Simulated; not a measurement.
## Si_i (6-fold void) (+3) in a 126-atom cell of Si3N4 (P6_3/m)

How does the lattice of Si3N4 (P6_3/m) respond to Si_i (6-fold void) at charge +3, and which states lie at the filling edge? The model is a cell of 126 host atoms with 1 Si put in.

Method: plane-wave PAW DFT, PBEsol; relaxation and single points of a defect supercell at fixed charge in a uniform background.

### Step 1. The structure

The cell holds 127 atoms: 55 Si and 72 N. Cell: a = 13.206 Å, b = 13.206 Å, c = 8.731 Å, α = 90.0°, β = 90.0°, γ = 120.0°. It derives from Si3N4 (space group P6_3/m). Nearest the centre at fractional (0.000, 1.000, 0.667): Si127 at 0.00 Å, N117 at 2.52 Å, N121 at 2.52 Å, N112 at 2.52 Å, N76 at 2.52 Å, N69 at 2.52 Å, N84 at 2.52 Å, Si102 at 2.79 Å. The cell carries charge +3.

Known beforehand: the electronic dielectric constant, (4.29, 4.29, 4.37), and the static one, (8.29, 8.29, 8.25), from a response run on this crystal (DFPT, PBEsol) at that run's own cell.

The cell's shortest repeat is 8.7 Å.

The run is spin-polarised, with the moment locked to 1 μB.

### Step 2. Relaxing the atoms, PBEsol

Each atom starts 0.05 Å or so off its site in a random direction: a symmetric start keeps its symmetry, and would miss off-centre moves and Jahn–Teller distortions. Forces are taken at one point at (¼, ¼, ¼). The cell holds 3 electrons fewer than the neutral one, with a uniform background that keeps it neutral on the whole. The electron count is odd, so at least one spin is unpaired; this run locks the moment at 1 μB.

qp3_M1.relax/input.yaml reads:

```yaml
crystal:
  lattice:
    - [11.43668588, 6.60297367, 0.0]
    - [-11.43668588, 6.60297367, 0.0]
    - [0.0, 0.0, 8.73076733]
  atoms:
    - { symbol: Si, position: [0.01950046, 0.80655545, 0.25] }
    - { symbol: Si, position: [0.3528338, 0.47322211, 0.25] }
    - { symbol: Si, position: [0.68616713, 0.13988878, 0.25] }
    - { symbol: Si, position: [0.21294502, 0.01950046, 0.08333333] }
    - { symbol: Si, position: [0.54627835, 0.68616713, 0.08333333] }
    - { symbol: Si, position: [0.87961168, 0.3528338, 0.08333333] }
    - { symbol: Si, position: [0.13988878, 0.45372165, 0.08333333] }
    - { symbol: Si, position: [0.47322211, 0.12038832, 0.08333333] }
    - { symbol: Si, position: [0.80655545, 0.78705498, 0.08333333] }
    - { symbol: Si, position: [0.19344455, 0.21294502, 0.25] }
    - { symbol: Si, position: [0.52677789, 0.87961168, 0.25] }
    - { symbol: Si, position: [0.86011122, 0.54627835, 0.25] }
    - { symbol: Si, position: [0.12038832, 0.6471662, 0.25] }
    - { symbol: Si, position: [0.45372165, 0.31383287, 0.25] }
    - { symbol: Si, position: [0.78705498, 0.98049954, 0.25] }
    - { symbol: Si, position: [0.31383287, 0.86011122, 0.08333333] }
    - { symbol: Si, position: [0.6471662, 0.52677789, 0.08333333] }
    - { symbol: Si, position: [0.98049954, 0.19344455, 0.08333333] }
    - { symbol: "N", position: [0.0, 0.66666667, 0.25] }
    - { symbol: "N", position: [0.33333333, 0.33333333, 0.25] }
    - { symbol: "N", position: [0.66666667, 0.0, 0.25] }
    - { symbol: "N", position: [0.0, 0.33333333, 0.08333333] }
    - { symbol: "N", position: [0.33333333, 0.0, 0.08333333] }
    - { symbol: "N", position: [0.66666667, 0.66666667, 0.08333333] }
    - { symbol: "N", position: [0.21345843, 0.45653274, 0.25] }
    - { symbol: "N", position: [0.54679176, 0.12319941, 0.25] }
    - { symbol: "N", position: [0.8801251, 0.78986608, 0.25] }
    - { symbol: "N", position: [0.09025902, 0.8801251, 0.08333333] }
    - { symbol: "N", position: [0.42359235, 0.54679176, 0.08333333] }
    - { symbol: "N", position: [0.75692569, 0.21345843, 0.08333333] }
    - { symbol: "N", position: [0.12319941, 0.57640765, 0.08333333] }
    - { symbol: "N", position: [0.45653274, 0.24307431, 0.08333333] }
    - { symbol: "N", position: [0.78986608, 0.90974098, 0.08333333] }
    - { symbol: "N", position: [0.21013392, 0.09025902, 0.25] }
    - { symbol: "N", position: [0.54346726, 0.75692569, 0.25] }
    - { symbol: "N", position: [0.87680059, 0.42359235, 0.25] }
    - { symbol: "N", position: [0.1198749, 0.21013392, 0.08333333] }
    - { symbol: "N", position: [0.45320824, 0.87680059, 0.08333333] }
    - { symbol: "N", position: [0.78654157, 0.54346726, 0.08333333] }
    - { symbol: "N", position: [0.24307431, 0.78654157, 0.25] }
    - { symbol: "N", position: [0.57640765, 0.45320824, 0.25] }
    - { symbol: "N", position: [0.90974098, 0.1198749, 0.25] }
    - { symbol: Si, position: [0.01950046, 0.80655545, 0.58333333] }
    - { symbol: Si, position: [0.3528338, 0.47322211, 0.58333333] }
    - { symbol: Si, position: [0.68616713, 0.13988878, 0.58333333] }
    - { symbol: Si, position: [0.21294502, 0.01950046, 0.41666667] }
    - { symbol: Si, position: [0.54627835, 0.68616713, 0.41666667] }
    - { symbol: Si, position: [0.87961168, 0.3528338, 0.41666667] }
    - { symbol: Si, position: [0.13988878, 0.45372165, 0.41666667] }
    - { symbol: Si, position: [0.47322211, 0.12038832, 0.41666667] }
    - { symbol: Si, position: [0.80655545, 0.78705498, 0.41666667] }
    - { symbol: Si, position: [0.19344455, 0.21294502, 0.58333333] }
    - { symbol: Si, position: [0.52677789, 0.87961168, 0.58333333] }
    - { symbol: Si, position: [0.86011122, 0.54627835, 0.58333333] }
    - { symbol: Si, position: [0.12038832, 0.6471662, 0.58333333] }
    - { symbol: Si, position: [0.45372165, 0.31383287, 0.58333333] }
    - { symbol: Si, position: [0.78705498, 0.98049954, 0.58333333] }
    - { symbol: Si, position: [0.31383287, 0.86011122, 0.41666667] }
    - { symbol: Si, position: [0.6471662, 0.52677789, 0.41666667] }
    - { symbol: Si, position: [0.98049954, 0.19344455, 0.41666667] }
    - { symbol: "N", position: [0.0, 0.66666667, 0.58333333] }
    - { symbol: "N", position: [0.33333333, 0.33333333, 0.58333333] }
    - { symbol: "N", position: [0.66666667, 0.0, 0.58333333] }
    - { symbol: "N", position: [0.0, 0.33333333, 0.41666667] }
    - { symbol: "N", position: [0.33333333, 0.0, 0.41666667] }
    - { symbol: "N", position: [0.66666667, 0.66666667, 0.41666667] }
    - { symbol: "N", position: [0.21345843, 0.45653274, 0.58333333] }
    - { symbol: "N", position: [0.54679176, 0.12319941, 0.58333333] }
    - { symbol: "N", position: [0.8801251, 0.78986608, 0.58333333] }
    - { symbol: "N", position: [0.09025902, 0.8801251, 0.41666667] }
    - { symbol: "N", position: [0.42359235, 0.54679176, 0.41666667] }
    - { symbol: "N", position: [0.75692569, 0.21345843, 0.41666667] }
    - { symbol: "N", position: [0.12319941, 0.57640765, 0.41666667] }
    - { symbol: "N", position: [0.45653274, 0.24307431, 0.41666667] }
    - { symbol: "N", position: [0.78986608, 0.90974098, 0.41666667] }
    - { symbol: "N", position: [0.21013392, 0.09025902, 0.58333333] }
    - { symbol: "N", position: [0.54346726, 0.75692569, 0.58333333] }
    - { symbol: "N", position: [0.87680059, 0.42359235, 0.58333333] }
    - { symbol: "N", position: [0.1198749, 0.21013392, 0.41666667] }
    - { symbol: "N", position: [0.45320824, 0.87680059, 0.41666667] }
    - { symbol: "N", position: [0.78654157, 0.54346726, 0.41666667] }
    - { symbol: "N", position: [0.24307431, 0.78654157, 0.58333333] }
    - { symbol: "N", position: [0.57640765, 0.45320824, 0.58333333] }
    - { symbol: "N", position: [0.90974098, 0.1198749, 0.58333333] }
    - { symbol: Si, position: [0.01950046, 0.80655545, 0.91666667] }
    - { symbol: Si, position: [0.3528338, 0.47322211, 0.91666667] }
    - { symbol: Si, position: [0.68616713, 0.13988878, 0.91666667] }
    - { symbol: Si, position: [0.21294502, 0.01950046, 0.75] }
    - { symbol: Si, position: [0.54627835, 0.68616713, 0.75] }
    - { symbol: Si, position: [0.87961168, 0.3528338, 0.75] }
    - { symbol: Si, position: [0.13988878, 0.45372165, 0.75] }
    - { symbol: Si, position: [0.47322211, 0.12038832, 0.75] }
    - { symbol: Si, position: [0.80655545, 0.78705498, 0.75] }
    - { symbol: Si, position: [0.19344455, 0.21294502, 0.91666667] }
    - { symbol: Si, position: [0.52677789, 0.87961168, 0.91666667] }
    - { symbol: Si, position: [0.86011122, 0.54627835, 0.91666667] }
    - { symbol: Si, position: [0.12038832, 0.6471662, 0.91666667] }
    - { symbol: Si, position: [0.45372165, 0.31383287, 0.91666667] }
    - { symbol: Si, position: [0.78705498, 0.98049954, 0.91666667] }
    - { symbol: Si, position: [0.31383287, 0.86011122, 0.75] }
    - { symbol: Si, position: [0.6471662, 0.52677789, 0.75] }
    - { symbol: Si, position: [0.98049954, 0.19344455, 0.75] }
    - { symbol: "N", position: [0.0, 0.66666667, 0.91666667] }
    - { symbol: "N", position: [0.33333333, 0.33333333, 0.91666667] }
    - { symbol: "N", position: [0.66666667, 0.0, 0.91666667] }
    - { symbol: "N", position: [0.0, 0.33333333, 0.75] }
    - { symbol: "N", position: [0.33333333, 0.0, 0.75] }
    - { symbol: "N", position: [0.66666667, 0.66666667, 0.75] }
    - { symbol: "N", position: [0.21345843, 0.45653274, 0.91666667] }
    - { symbol: "N", position: [0.54679176, 0.12319941, 0.91666667] }
    - { symbol: "N", position: [0.8801251, 0.78986608, 0.91666667] }
    - { symbol: "N", position: [0.09025902, 0.8801251, 0.75] }
    - { symbol: "N", position: [0.42359235, 0.54679176, 0.75] }
    - { symbol: "N", position: [0.75692569, 0.21345843, 0.75] }
    - { symbol: "N", position: [0.12319941, 0.57640765, 0.75] }
    - { symbol: "N", position: [0.45653274, 0.24307431, 0.75] }
    - { symbol: "N", position: [0.78986608, 0.90974098, 0.75] }
    - { symbol: "N", position: [0.21013392, 0.09025902, 0.91666667] }
    - { symbol: "N", position: [0.54346726, 0.75692569, 0.91666667] }
    - { symbol: "N", position: [0.87680059, 0.42359235, 0.91666667] }
    - { symbol: "N", position: [0.1198749, 0.21013392, 0.75] }
    - { symbol: "N", position: [0.45320824, 0.87680059, 0.75] }
    - { symbol: "N", position: [0.78654157, 0.54346726, 0.75] }
    - { symbol: "N", position: [0.24307431, 0.78654157, 0.91666667] }
    - { symbol: "N", position: [0.57640765, 0.45320824, 0.91666667] }
    - { symbol: "N", position: [0.90974098, 0.1198749, 0.91666667] }
    - { symbol: Si, position: [0.0, 1.0, 0.666667] }
  host:
    repeats: [1, 1, 3]
    atoms:
      - { symbol: Si, position: [0.01950046, 0.80655545, 0.75] }
      - { symbol: Si, position: [0.3528338, 0.47322211, 0.75] }
      # ... 40 more atoms of the perfect host
total_charge: 3
basis:
  ecutwfc: 420
  xc_grid: 2
hamiltonian:
  xc: pbesol
  pseudopotentials: { kind: paw, paw: { folder: soft_1 }, xc_functional: pbe }
kpoints:
  mp_grid: { grid: [1, 1, 1], shift: [0.25, 0.25, 0.25] }
magnetization:
  spin_polarized: true
  initial_magnetization: 1
  spin_locking: { lock_magnetization: hard }
scf:
  occupations: { method: fixed }
  max_iter: 80
output:
  forces: true
  charged_corrections:
    epsilon: [4.29, 4.29, 4.37]
    static_epsilon: [8.29, 8.29, 8.25]
    defect_position: [0.0, 1.0, 0.666667]
relax:
  f_tol: 0.02
  max_steps: 80
  random_displacement: { amplitude: 0.05, seed: 1159 }
checkpoint:
  write: "../qp3_M1.relax.run"
  compress: false
  write_wavefunctions: true
  write_every: 100000
```

Command:

```bash
> dft run input.yaml --threads 4 --pin off --max-ram 15073MiB --backend cpu --events-out ev --progress --plain --runs-dir out
```

Numbers of over 12 decimals in the logs are rounded to 6 here.

Output:

```text
[... repeated set-up lines and file paths are left out, and long positions are rounded to six places ...]
Engine: dft, aarch64-unknown-linux-gnu
Pseudopotentials: kind: paw
Pseudopotential: Si, paw, valence charge 4, recommended cutoff 420 eV (normal), soft_1/Si.paw
Pseudopotential: N, paw, valence charge 5, recommended cutoff 420 eV (normal), soft_1/N.paw
Functional definition: PBEsol
  exchange = pbesol_x
  correlation = pbesol_c
Crystal: 127 atoms, lattice volume = 1318.628 Å³
Basis set: ecut = 420 eV, 25805 PW (Γ), exchange–correlation on 180×180×120 points (8 copies of the dense FFT grid, shifted against one another)
Bands: 416, of which v1, the nominal top of the filled ones, is band 289 counted from 1 (288 counted from 0)
Symmetry: 1 space group operations
k-points: 1
Non-local potential: Si, projectors of the file, l = 0: 2, l = 1: 2, l = 2: 1
Non-local potential: N, projectors of the file, l = 0: 2, l = 1: 2, l = 2: 1
PAW form: soft (Blöchl's): semilocal exchange-correlation on the pseudo side does not see the compensation charge
PAW frozen core: Si, regenerated for the run's functional, and the local potential with it (the file was generated under x = pbe(κ = 0.804, μ = 0.219515), c = pbe(β = 0.066725))
PAW frozen core: N, regenerated for the run's functional, and the local potential with it (the file was generated under x = pbe(κ = 0.804, μ = 0.219515), c = pbe(β = 0.066725))
PAW one-centre angular grid: Si, 110 points (default); XC on 64 Gauss nodes
PAW one-centre angular grid: N, 110 points (default); XC on 64 Gauss nodes
Initial density: superposition of atomic densities (chi_scale 0.1, normalization cell, long waves kept (reshape's long-wave potential 0.22 eV rms))
Starting moments: Σ|m| = 1 μB on 127 of 127 sites
Initial wavefunctions: pseudopotential atomic-orbital guess
Functional: x = pbesol(κ = 0.804, μ = 0.123457), c = pbesol(β = 0.046)
SCF iter   1: F=—  HF=-61706.588795 eV  |F-HF|=—  |Δ(HF+E_count)|=         —  Δρ=7.67e-2 (↑7.65e-2 ↓7.67e-2)  dr2=3.33e2  dr2_m=8.50e-2  M=1.000 μB ∫|m|=1.024 μB  β_m=0.30  ethr=3.10e-3  ⟨swp⟩=6.0  Hψ=3306  notcnv=0  defer=250
preconditioner: auto → Resta (q_TF=auto, 2.377 Å⁻¹)  ε∞=3.6  [insulator: Δε(μ)=0.432 eV  Ē_g=15.295 eV  n_scr=282 (ndim 8)  ℏωp=24.6 eV  f_vac=0.008  ε∞_Penn≈3.6]
spin=Collinear: Resta preconditioning applied to the charge; magnetization (m = ρ↑ − ρ↓) channel mixes plain (no charge-response kernel on spin).
SCF iter   2: F=—  HF=-61627.040972 eV  |F-HF|=—  |Δ(HF+E_count)|=    7.95e1  Δρ=3.85e-2 (↑3.85e-2 ↓3.82e-2)  dr2=7.95e1  dr2_m=4.78e-2  M=1.000 μB ∫|m|=1.031 μB  β_m=0.43  ethr=3.10e-3  ⟨swp⟩=3.0  Hψ=1442  notcnv=0  defer=250
SCF iter   3: F=—  HF=-61604.666445 eV  |F-HF|=—  |Δ(HF+E_count)|=    2.24e1  Δρ=1.51e-2 (↑1.46e-2 ↓1.51e-2)  dr2=6.48e0  dr2_m=2.72e-2  M=1.000 μB ∫|m|=1.069 μB  β_m=0.62  ethr=3.10e-3  ⟨swp⟩=3.0  Hψ=1178  notcnv=0  defer=250
SCF iter   4: F=—  HF=-61604.014305 eV  |F-HF|=—  |Δ(HF+E_count)|=   6.52e-1  Δρ=9.34e-3 (↑5.25e-3 ↓9.34e-3)  dr2=3.62e0  dr2_m=1.01e-1  M=1.000 μB ∫|m|=1.124 μB  β_m=0.55  ethr=1.12e-3  ⟨swp⟩=2.5  Hψ=1290  notcnv=0  defer=251
SCF iter   5: F=—  HF=-61603.525768 eV  |F-HF|=—  |Δ(HF+E_count)|=   4.89e-1  Δρ=2.71e-3 (↑1.50e-3 ↓2.71e-3)  dr2=2.97e-1  dr2_m=1.05e-2  M=1.000 μB ∫|m|=1.089 μB  β_m=0.51  ethr=6.27e-4  ⟨swp⟩=2.0  Hψ=1038  notcnv=0  defer=251
SCF iter   6: F=—  HF=-61603.532450 eV  |F-HF|=—  |Δ(HF+E_count)|=   6.68e-3  Δρ=3.77e-3 (↑8.12e-4 ↓3.77e-3)  dr2=4.48e-1  dr2_m=3.87e-2  M=1.000 μB ∫|m|=1.113 μB  β_m=0.51  ethr=5.14e-5  ⟨swp⟩=2.5  Hψ=1202  notcnv=0  defer=251
SCF iter   7: F=—  HF=-61603.528451 eV  |F-HF|=—  |Δ(HF+E_count)|=   4.00e-3  Δρ=1.55e-3 (↑7.29e-4 ↓1.55e-3)  dr2=8.13e-2  dr2_m=5.14e-3  M=1.000 μB ∫|m|=1.093 μB  β_m=0.52  ethr=5.14e-5  ⟨swp⟩=2.0  Hψ=602  notcnv=0  defer=251
[...]
NSCF: frozen V_eff on 1 k-points
[...]
SCF converged after 4 iterations
Magnetization: 1.0000 μB (289.0000 up, 288.0000 down)
Absolute magnetization: 1.0809 μB (∫|ρ↑−ρ↓|, with the PAW one-centre terms)
Spin contamination: 0.0021 ħ² per cell (⟨S²⟩ above its minimum at these occupations)
Per-site moments (μB) at R_I (Å): [(-3.407959520399997e-5, 0.711394), (9.46817185233968e-6, 0.716226), (1.7593591109112405e-6, 0.714296), [... 124 left out ...]
Free energy (F): -61609.659079 eV
Harris-Foulkes:  -61609.659079 eV  (|F-HF|=3.25e-9)
Internal energy: -61609.659079 eV  (E = F + TS)
E sigma→0 (E₀):  -61609.659079 eV
Fermi energy:    8.100382 (↑ 8.096181, ↓ 8.100382) eV
--- Per-component energies (eV) ---
  E_band       = 557.842259
  E_kinetic    = 11942.008263
  E_local      = -17950.956946  (includes V_loc(G=0)·N_el)
  E_nonlocal   = 3685.904838
  E_hartree    = 6308.457857
  E_xc         = -7400.663887
  E_vxc        = -8141.738763  (∫ρ·V_xc dr)
  E_paw        = -36287.597488  (= ΣΔE_a)
  E_vpaw       = -1594.355017  (= ΣTr[D̂ρ^β])
  E_aug_tail   = 0.064482  (compensation charges beyond the density's cutoff)
  E_ewald      = -21910.635151
  E_core_change = 3.758953  (= ΣΔE_core)
  E_smearing   = -0.000000  (= −TS)
  E_closure    = 0.000000  (closes the sum)
  E_deformation_potential = 49.406051  (in the stress; not in F)
  Σ components = -61609.659079   (vs F -61609.659079, Δ=0.00e0)
--- Forces (eV/Å), atoms counted from 1 ---
  atom   1  Si    -0.00012349     0.00643526     0.00572570
  atom   2  Si    -0.00070216    -0.00305925    -0.00109728
  [... 66 atoms left out ...]
  atom  69  N     -0.00242032    -0.00350078    -0.00692615
  [... 6 atoms left out ...]
  atom  76  N     -0.00314079     0.00317890     0.01052198
  [... 7 atoms left out ...]
  atom  84  N      0.00549669    -0.00456687     0.00536926
  [... 3 atoms left out ...]
  atom  88  Si    -0.00612823     0.00739496    -0.00145284
  [... 4 atoms left out ...]
  atom  93  Si     0.00216162    -0.00030477    -0.00065066
  [... 8 atoms left out ...]
  atom 102  Si    -0.00725346     0.00715125    -0.00566842
  [... 9 atoms left out ...]
  atom 112  N      0.00541020    -0.00293463     0.00619198
  [... 4 atoms left out ...]
  atom 117  N     -0.00956393    -0.00316102     0.00381115
  [... 3 atoms left out ...]
  atom 121  N      0.00668250    -0.00858270    -0.00977387
  [... 5 atoms left out ...]
  atom 127  Si     0.00140831    -0.00512738    -0.00286309
  max |Σ_I F_I| component: 2.82e-5 eV/Å
--- Charged-cell corrections in eV (Makov–Payne, q = +3.000 e, ε = [8.290, 8.290, 8.250]) ---
  F (periodic)     = -61609.659079  (uncorrected; the corrections below are reported, never added to it)
  E_corr1          = +1.964605  (monopole, q²α_M/2ε̄L, of the cell on which ε is isotropic)
  F Makov-Payne    = -61607.694474  (F + E_corr1; no measured alignment; for a localised charge, not one spread in a band: unchecked)
  no potential alignment in this run, which stands beside a crystal: run the host's input off dft write-host-input, and read the two finished runs by dft place-levels (neither reads a slab, a wire or a sheet, whose cell leaves a vacuum)
--- Band table (eV) ---
  k-point 0 ↑: bands = ["-10.2827", "-9.5940", "-9.5306", "-9.2980", [... 408 left out ...] "17.2670", "17.2916", "17.3128", "17.3360"]
  k-point 0 ↓: bands = ["-10.2301", "-9.5742", "-9.5101", "-9.2857", [... 408 left out ...] "17.2725", "17.2976", "17.3178", "17.3429"]
--- Relaxed structure (15 steps of the walk, 14 accepted, 0 SCFs on fresh bases) ---
  F+E_penalty+E_count = -61609.65907930 eV   max|allowed force component| = 1.318e-2 eV/Å
  atoms:
    - { symbol: Si, position: [0.018895, 0.804920, 0.249316] }
    - { symbol: Si, position: [0.352473, 0.474480, 0.249965] }
    [... 66 atoms left out ...]
    - { symbol: N, position: [0.883084, 0.794544, 0.583686] }
    [... 6 atoms left out ...]
    - { symbol: N, position: [0.189200, 0.084004, 0.586513] }
    [... 7 atoms left out ...]
    - { symbol: N, position: [0.920113, 0.108404, 0.586786] }
    [... 3 atoms left out ...]
    - { symbol: Si, position: [0.217281, 0.019439, 0.755416] }
    [... 4 atoms left out ...]
    - { symbol: Si, position: [0.805347, 0.782604, 0.752336] }
    [... 8 atoms left out ...]
    - { symbol: Si, position: [0.972885, 0.198317, 0.756487] }
    [... 9 atoms left out ...]
    - { symbol: N, position: [0.087325, 0.884351, 0.749900] }
    [... 4 atoms left out ...]
    - { symbol: N, position: [0.796894, 0.912132, 0.750517] }
    [... 3 atoms left out ...]
    - { symbol: N, position: [0.108082, 0.191422, 0.745832] }
    [... 5 atoms left out ...]
    - { symbol: Si, position: [0.018427, 1.031885, 0.662430] }
```

It took 15 min on 4 threads of Arm Neoverse V2, shared host; peak memory 5.5 GiB.

The steps of the relaxation:

| step | energy less that of the first step (eV) | largest force component (eV/Å) |
| --- | --- | --- |
| 1 | 0.0000 | 3.4941 |
| 2 | -3.8852 | 2.0932 |
| 3 | -5.9177 | 0.1850 |
| 4 | -5.9438 | 0.1384 |
| 5 | -5.9477 | 0.1839 |
| 6 | -5.9684 | 0.1423 |
| 7 | -6.0022 | 0.2599 |
| 8 | -6.0035 | 0.7810 |
| 9 | -6.0878 | 0.3514 |
| 10 | -5.7332 | 0.8891 |
| 11 | -6.0994 | 0.2157 |
| 12 | -6.1113 | 0.1444 |
| 13 | -6.1152 | 0.0924 |
| 14 | -6.1185 | 0.0131 |
| 15 | -6.1185 | 0.0132 |

Relaxation step 10 was tried and not accepted.

The atoms that moved most (Å, from the sites as typed, ahead of the random displacement, the mean shift of all atoms taken out):

```
 atom      dx      dy      dz  length
Si127  -0.150   0.332  -0.040   0.366
  N84   0.253  -0.008   0.027   0.255
  N76  -0.164  -0.180   0.024   0.245
 N121   0.083  -0.202  -0.040   0.222
 Si52  -0.065   0.143  -0.062   0.169
Si102  -0.139  -0.019   0.053   0.150
 Si57  -0.006  -0.107  -0.019   0.109
 N117   0.056   0.062   0.001   0.084
```

The largest force component ends at 0.0132 eV/Å, within the tolerance of 0.02 eV/Å. The energy fell by 6.12 eV, counted from the randomly displaced start.

Neighbours of Si127 at the end:

```csv
atom,distance (Å)
N121,1.969
N76,2.109
N84,2.111
Si52,2.609
N112,2.642
N117,2.650
Si102,2.681
N69,2.809
Si88,2.831
```

Among the atoms that came to bonding distance: N121–Si127 1.97 Å (from 2.52).

[end of part 1 of 2]

[Logs are printed without paths, hosts, clocks, repeated set-up lines and the standing remarks that a program may print on its own settings, such as how far it seeks lower states.]

[Hosts, paths, dates, database ids (printed as entryN), source tags and the programs' standing remarks are cut or masked in the printed files.]

[A defect's name tells the site on which it was built; relaxed atoms can leave that site.]

[For some hosts the program warned that the k-mesh of the response run may be too coarse for force constants and the static dielectric constant; such warnings are not shown here.]
